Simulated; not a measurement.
An input for the program (VBiO4 (Clinobisvanite)):

```yaml
crystal:
  lattice:
    - [3.6235830947, -5.8486, 0.0]
    - [3.6235830947, 5.8486, 0.0]
    - [-3.5500110127, 0.0, 3.6473943918]
  atoms:
    - { symbol: V, position: [0.87, 0.13, 0.75] }
    - { symbol: V, position: [0.13, 0.87, 0.25] }
    - { symbol: Bi, position: [0.3665, 0.6335, 0.75] }
    - { symbol: Bi, position: [0.6335, 0.3665, 0.25] }
    - { symbol: O, position: [0.9383, 0.3547, 0.6388] }
    - { symbol: O, position: [0.6453, 0.0617, 0.8612] }
    - { symbol: O, position: [0.0617, 0.6453, 0.3612] }
    - { symbol: O, position: [0.3547, 0.9383, 0.1388] }
    - { symbol: O, position: [0.8113, 0.7099, 0.8796] }
    - { symbol: O, position: [0.2901, 0.1887, 0.6204] }
    - { symbol: O, position: [0.1887, 0.2901, 0.1204] }
    - { symbol: O, position: [0.7099, 0.8113, 0.3796] }
kpoints:
  mp_grid: { grid: [6, 6, 6] }
  band_path:
    path:
      - [0.0, 0.0, 0.0]
      - [0.0, 0.0, 0.5]
      - [-0.25874073, 0.25874073, 0.5]
      - [-0.74125927, -0.25874073, 0.5]
      - [-0.5, -0.5, 0.5]
      - [-0.5, 0.5, 0.0]
      - [-0.5, 0.0, 0.5]
      - [-0.5, 0.0, 0.0]
      - [0.0, 0.0, 0.3333333333]
      - [0.1666666667, 0.1666666667, 0.1666666667]
    npoints: 1
hamiltonian:
  xc: r2scan
scf:
  occupations: { method: fixed }
  n_extra_bands: 16
magnetization:
  noncollinear: true
  spin_orbit: true
output:
  eigenvalues: true
  forces: true
  stress: true
  write_density: true
  write_potential: true
  elf: true
  volumetric_format: npy
```

```sh
dft run input.yaml --threads 3 --pin off --max-ram 92160MiB --backend cuda --events-out ev --progress --plain --runs-dir out --devices 1 --max-vram 13GiB
```

Question: How long will it take on 1 × NVIDIA H100 80GB HBM3 (shared by 6 runs) with 3 threads of AMD EPYC 7R13 (Zen 3), shared host, and how much memory?

It took 26 s; on shared hardware allow 13 s to 52 s. Peak host memory was 2.5 GiB. The sizes that set the cost: 3945 plane waves a state, 68 irreducible k points and 11 SCF cycles.

[Paths, hosts, dates, memory and timing lines, banners, echoed tables and standing remarks are left out of the program output.]

[Logs are printed without paths, hosts, clocks, repeated set-up lines and the standing remarks that a program may print on its own settings, such as how far it seeks lower states.]

[Runs of the session that timed out or met a known fault of the program may be left out.]

[Cells called generated may have been cut or substituted from an entry of the Crystallography Open Database or the Materials Project.]

[Hosts, paths, dates, database ids (printed as entryN), source tags and the programs' standing remarks are cut or masked in the printed files.]
